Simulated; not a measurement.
# MgO (Fm-3m): H_i (bond centre, by O), q = −1, part 2 of 2

One charge state (−1) of a hydrogen interstitial in MgO (Fm-3m), run in a cell of 54 host atoms with 1 H put in.

Plane-wave PAW DFT, r2SCAN; relaxation and single points of a defect supercell at fixed charge in a uniform background.

So far: The structure; Relaxation, r2SCAN.

### 3. Single point on the relaxed structure

Level of this step: plane-wave PAW DFT, r2SCAN; single point of a charged defect supercell on the structure relaxed with r2SCAN.

Defect states can disperse in a cell of this size, so the energy is taken again at a 2×2×2 shifted mesh, on the relaxed structure. This run also reports how far each state near the gap is spread.

The sampling is now a 2×2×2 shifted mesh.

qm1.point/input.yaml reads:

```yaml
crystal:
  checkpoint: "../qm1.relax.run"
  host: checkpoint
total_charge: -1
basis:
  ecutwfc: 500
  xc_grid: 2
hamiltonian:
  xc: r2scan
kpoints:
  mp_grid: { grid: [2, 2, 2], shift: [0.5, 0.5, 0.5] }
scf:
  occupations: { method: fermi_dirac, width: 0.01 }
  max_iter: 60
output:
  forces: true
  eigenvalues: true
  charged_corrections:
    epsilon: 3.23
    static_epsilon: 10.09
    defect_position: [0.416667, 0.583333, 0.583333]
  eigenstates: { localisation: true }
  populations: true
  band_densities: [{ bands: [v1, v1] }, { bands: [c1, c1] }]
  write_density: true
  write_potential: true
  volumetric_format: npy
checkpoint:
  read: "../qm1.relax.run"
  write: "../qm1.point.run"
  compress: false
  write_wavefunctions: false
  write_every: 100000
```

Launch:

```sh
$ dft run input.yaml --threads 4 --pin off --max-ram 7536MiB --backend cpu --events-out ev --progress --plain --runs-dir out
```

Numbers of over 12 decimals in the logs are rounded to 6 here.

What it wrote:

```text
[...]
crystal.checkpoint: the structure is that of <dir>, a `relax` run, at its step 14: its result, under r2scan at a charge of -1 e; 55 atoms read, 0 with a starting moment; crystal.structure_sha256 for this input is
[...]
Crystal: 55 atoms, lattice volume = 501.666 Å³
Basis set: ecut = 500 eV, 12675 PW (Γ), exchange–correlation on 144×144×144 points (8 copies of the dense FFT grid, shifted against one another)
Bands: 272, of which v1, the nominal top of the filled ones, is band 217 counted from 1 (216 counted from 0)
Symmetry: 1 space group operations
[...]
k-points: 4 of 8 (time reversal used)
[...]
SCF iter   6: F=-67455.674087 eV  HF=-67455.674087 eV  |F-HF|=2.07e-8  |Δ(HF+E_count)|=   4.79e-7  Δρ=5.06e-6  dr2=6.96e-8  dr2_τ=1.33e-8  ethr=2.30e-11  ⟨swp⟩=9.5  Hψ=7330  notcnv=0
SCF 1 converged in 6 iterations: F = -67455.674087 eV  dr2 = 6.96e-8
[...]
SCF converged after 6 iterations
Free energy (F): -67455.674087 eV
[...]
Internal energy: -67455.674087 eV  (E = F + TS)
E sigma→0 (E₀):  -67455.674087 eV
Fermi energy:    12.418168 eV
[...]
--- Forces (eV/Å), atoms counted from 1 ---
  atom   1  Mg     0.00130463     0.00081405     0.00060743
  atom   2  O     -0.01340914    -0.00065363     0.00176112
  [... 13 atoms left out ...]
  atom  16  O      0.03435915     0.01066429     0.04071600
  [... 11 atoms left out ...]
  atom  28  O      0.01176765     0.04144751     0.04177648
  atom  29  Mg     0.02039959    -0.02095807     0.02431534
  atom  30  O      0.00676614     0.00679077     0.00369764
  [... 2 atoms left out ...]
  atom  33  Mg     0.01906881     0.02391435    -0.02129997
  atom  34  O      0.00720922     0.00415630     0.00556413
  atom  35  Mg    -0.03028905    -0.02722280    -0.02887581
  [... 11 atoms left out ...]
  atom  47  Mg     0.00358681    -0.00490666    -0.00874828
  [... 3 atoms left out ...]
  atom  51  Mg     0.00375843    -0.00842740    -0.00490680
  [... 3 atoms left out ...]
  atom  55  H     -0.03789220    -0.03968516    -0.03767981
  max |Σ_I F_I| component: 2.02e-2 eV/Å
--- Charged-cell corrections in eV (Makov–Payne, q = -1.000 e, ε = 3.230 of the electrons, 10.090 with the ions) ---
[...]
E_corr1          = +0.810253  (monopole, q²α_M/2εL)
  F Makov-Payne    = n/a  (the rows are of the electrons' constant alone; dft place-levels tells what screens the charge)
[...]
--- Band table (eV) ---
[...]
[... further k-points left out ...]
--- Löwdin populations: 55 sites ---
  site symbol       q [e]
     0     Mg      8.4411
     1      O      7.4297
  [... 13 atoms left out ...]
    15      O      7.4400
  [... 11 atoms left out ...]
    27      O      7.4400
    28     Mg      8.4377
    29      O      7.4215
  [... 2 atoms left out ...]
    32     Mg      8.4377
    33      O      7.4215
    34     Mg      8.4376
  [... 11 atoms left out ...]
    46     Mg      8.4386
  [... 3 atoms left out ...]
    50     Mg      8.4386
  [... 3 atoms left out ...]
    54      H      1.7495
  spilling = 0.008905 (of n_electrons = 434.000000)
--- Band densities, each state counted as filled ---
  window                                       electrons  max residual (eV)  cut levels
  bands: [v1, v1]                               2.000000             2.2e-9           0
  bands: [c1, c1]                               2.000000             7.0e-5           0
```

The job ended after 22 s (4 threads of Intel Xeon 6975P-C (Granite Rapids), shared host; peak memory 3.6 GiB).

The column dr2 measures how far the density is from self-consistency, as an energy; F and HF (Harris–Foulkes) agree once it is small.

Under r2SCAN at a 2×2×2 shifted mesh the largest force component on this structure is 0.04 eV/Å.

From eigenstates.tsv, first k-point; energies on the run's zero. The participation number counts the atoms that a state is spread over, of 55; bands count from 0.

```csv
spin,band,energy (eV),occupation,participation,largest share on,share
both,211,7.477,2.00,13.6,O10,0.18
both,212,7.554,2.00,20.4,O10,0.12
both,213,7.554,2.00,20.3,O10,0.12
both,214,7.876,2.00,15.9,O12,0.13
both,215,7.877,2.00,15.8,O28,0.15
both,216,10.622,2.00,4.8,H55,0.39
both,217,14.056,0.00,52.7,O36,0.02
both,218,15.880,0.00,52.7,O36,0.03
both,219,16.502,0.00,46.6,O12,0.03
both,220,16.502,0.00,46.7,O28,0.04
both,221,16.575,0.00,49.2,O24,0.04
```

Under r2SCAN at the first k-point of a 2×2×2 shifted mesh, the highest filled state is spread over 5 of 55 atoms, and the lowest empty one, 3.43 eV above it, is spread over 53 of 55 atoms.

Valence electrons by atom (Löwdin), nearest atoms first, with the excess over far atoms of the same element, which can also hold differences between inequivalent host sites (the log counts sites from 0):

```csv
atom,distance from the centre (Å),electrons,excess
Mg35,1.02,8.438,-0.003
O28,1.22,7.440,0.015
H55,1.45,1.750,-
Mg33,2.29,8.438,-0.002
Mg29,2.29,8.438,-0.003
O34,2.36,7.421,-0.003
O30,2.37,7.421,-0.003
Mg51,2.38,8.439,-0.002
```

Smooth density of the highest filled band in the ac plane at fractional y = 0.583, through the centre, with atoms of H within 0.45 Å of it.

Ten steps, logarithmic in the rise over the least value, from '_' (0.0 Å⁻³) to '@' (1.1 Å⁻³), each cell a mean:
```
__________________________________________________
__________________________________________________
__________________________________________________
____..::..________________________________________
____::----..______________________________________
______....________________________________________
______........____________________________________
____..--==++==--..________________________________
____..==**%%%%**==..______________________________
______::++%%@@%%**::______________________________
____....--**%%%%**--__..__________________________
____::::..--**##**--__::::________________________
____..--::..--====::__::--..______________________
______..::..__..::..__..::..______________________
__________________________________________________
__________________________________________________
__________________________________________________
__________________________________________________
__________________________________________________
__________________________________________________
__________________________________________________
__________________________________________________
__________________________________________________
__________________________________________________
```
Columns run along a (8.9 Å), rows up along c (8.9 Å). Atoms in or near the plane, at fractional coordinates: H at (0.25, 0.58).

Smooth density of the lowest empty band in the ac plane at fractional y = 0.583, through the centre, with atoms of H within 0.45 Å of it.

Ten steps, logarithmic in the rise over the least value, from '0' (0.02 × 1e-2 Å⁻³) to '9' (2.06 × 1e-2 Å⁻³), each cell a mean:
```
3234556665567777665666655
4323566665456777764456665
4343356654334677753335666
5344346664365467753664566
6423225665367546763575466
6520013555435435665355356
5432221245543335555533355
5423454224565555555555556
5423577632466666655566666
5422589852256666654456666
4320368863124566542334555
4331035653112345532563455
3344202343114434442575244
2234311223223432333255333
2123334434443332233443343
4223345555565543334566665
5434455665566665434567776
6433456665556666543467777
6432356654334566542346777
6446435664365456642554577
6446634665367546653575456
5424533555446535654355345
3332123455543335555432234
3234445555566566655655444
```
Columns run along a (8.9 Å), rows up along c (8.9 Å). Atoms in or near the plane, at fractional coordinates: H at (0.25, 0.58).

Electrostatic potential energy in the ac plane at fractional y = 0.583, through the centre, with atoms of H within 0.45 Å of it. With pseudopotentials it is smooth inside the atoms' cores, unlike the true potential.

Ten even steps from '_' (-16 eV) to '@' (12 eV), each cell a mean:
```
**==++##@@@@@@%%**====**%%@@@@@@##++==++%%@@@@@@%%
@@%%##%%@@@@@@@@@@%%##%%%%@@@@@@@@%%####%%@@@@@@@@
@@@@%%%%@@@@@@@@@@@@@@%%@@@@@@@@@@@@@@%%@@@@@@@@@@
@@@@%%**%%@@@@@@@@@@%%++**@@@@@@@@@@@@**++%%@@@@@@
%%@@@@%%%%@@%%%%%%%%@@==--##@@%%##%%@@**::++@@%%%%
==**%%@@@@@@%%**==**%%%%**##%%##++++##%%**##%%%%**
__..**%%@@@@%%++....++%%@@@@@@**::__--##@@@@@@%%==
..__--##@@@@@@**::__::##@@@@@@%%==____++%%@@@@%%**
**--==##%%****%%**--==**%%@@@@@@##++==++%%@@@@@@%%
%%####%%@@==__==%%%%##%%@@@@@@@@@@%%####%%@@@@@@@@
@@@@@@@@@@%%----@@@@@@@@@@@@@@@@@@@@@@%%@@@@@@@@@@
@@@@@@%%@@@@@@%%@@@@@@@@%%@@@@@@@@@@@@**++%%@@@@@@
%%@@##**%%@@%%####%%@@@@**##@@%%%%%%@@**::++@@%%%%
++##%%##%%@@%%++--++%%@@%%##%%##++++##%%****%%##++
__::**%%@@@@%%++____==%%@@@@@@##::__--##@@@@@@##==
____==%%@@@@@@##::__::**@@@@@@%%==____++%%@@@@%%++
++--++##@@@@@@%%##++==##%%@@@@@@##++--++##@@@@@@%%
%%####%%@@@@@@@@@@%%##%%@@@@@@@@@@%%####%%@@@@@@@@
@@@@%%%%@@@@@@@@@@@@@@%%@@@@@@@@@@@@@@%%@@@@@@@@@@
@@@@##==##@@@@@@@@@@%%++**@@@@@@@@@@@@**++%%@@@@@@
%%%%##----%%%%%%##%%%%==--##@@%%##%%@@**::++%%%%##
==**%%##**%%%%**==++%%%%**##%%##++++##%%****%%##++
__::**%%@@@@%%++....++%%@@@@@@**::__--##@@@@@@##==
..__==##@@@@@@##::__::**@@@@@@%%==____++%%@@@@%%**
```
Columns run along a (8.9 Å; values clipped at the 3rd and 97th percentile), rows up along c (8.9 Å). Atoms in or near the plane, at fractional coordinates: H at (0.25, 0.58).

From the caveats of place-levels on the r2SCAN run of this state at a 2×2×2 shifted mesh, each cut to its opening words:

- charge −1: its alignment with the host at atomic sites is doubtful: the cell is too small to show whether the defect's potential has decayed: take a larger one

### 4. Results

```
charge                                                                 : −1
total moment                                                           : none, the run has no spin polarisation
energy gained in the first finished relaxation of this state as set up : 10.81 eV, from the start as set up
largest displacement from the places given at the start                : 1.45 Å
neighbours of H55                                                      : Mg 1.76, Mg 1.76, Mg 1.76, Mg 1.76, O 2.06, O 2.06, O 2.06, O 2.07 Å
correction by place-levels, image charge and alignment (r2SCAN)        : 0.22 eV
highest filled state at the first k-point                              : spread over 5 of 55 atoms
lowest empty state at the first k-point                                : 3.43 eV above it, spread over 53 of 55 atoms
```

In words: At charge −1 the cell relaxes by 10.81 eV from its start (a figure that depends in part on that start) in its first finished relaxation; after the last one (r2SCAN) atoms stand up to 1.45 Å from the places given at the start; at the first k-point the highest filled state is spread over 5 of 55 atoms and the lowest empty one lies 3.43 eV above it. place-levels (r2SCAN) holds charge −1 at 0 μB, and puts (0/−1) at 3.72 eV (no change of the lowest state) above the valence top, with a gap of 5.68 eV. The energy fell by 10.806 eV from the randomly displaced start; against the sites as typed, H55 ends farthest off, by 1.45 Å, once the mean shift is taken out. H55 ends 1.45 Å from where it was put, so the defect's name tells the start alone. Against a neutral run at the same places, place-levels reads the difference in charge as narrow (0.64 Å where it is widest against the cell, wide from 1.26 Å); the carrier so read can be that of either run. Keep in mind: the images are only 8.9 Å apart; r2SCAN makes the gap too small and tends to spread out bound carriers.

[Logs are printed without paths, hosts, clocks, repeated set-up lines and the standing remarks that a program may print on its own settings, such as how far it seeks lower states.]

[Hosts, paths, dates, database ids (printed as entryN), source tags and the programs' standing remarks are cut or masked in the printed files.]

[A defect's name tells the site on which it was built; relaxed atoms can leave that site.]

[For some hosts the program warned that the k-mesh of the response run may be too coarse for force constants and the static dielectric constant; such warnings are not shown here.]
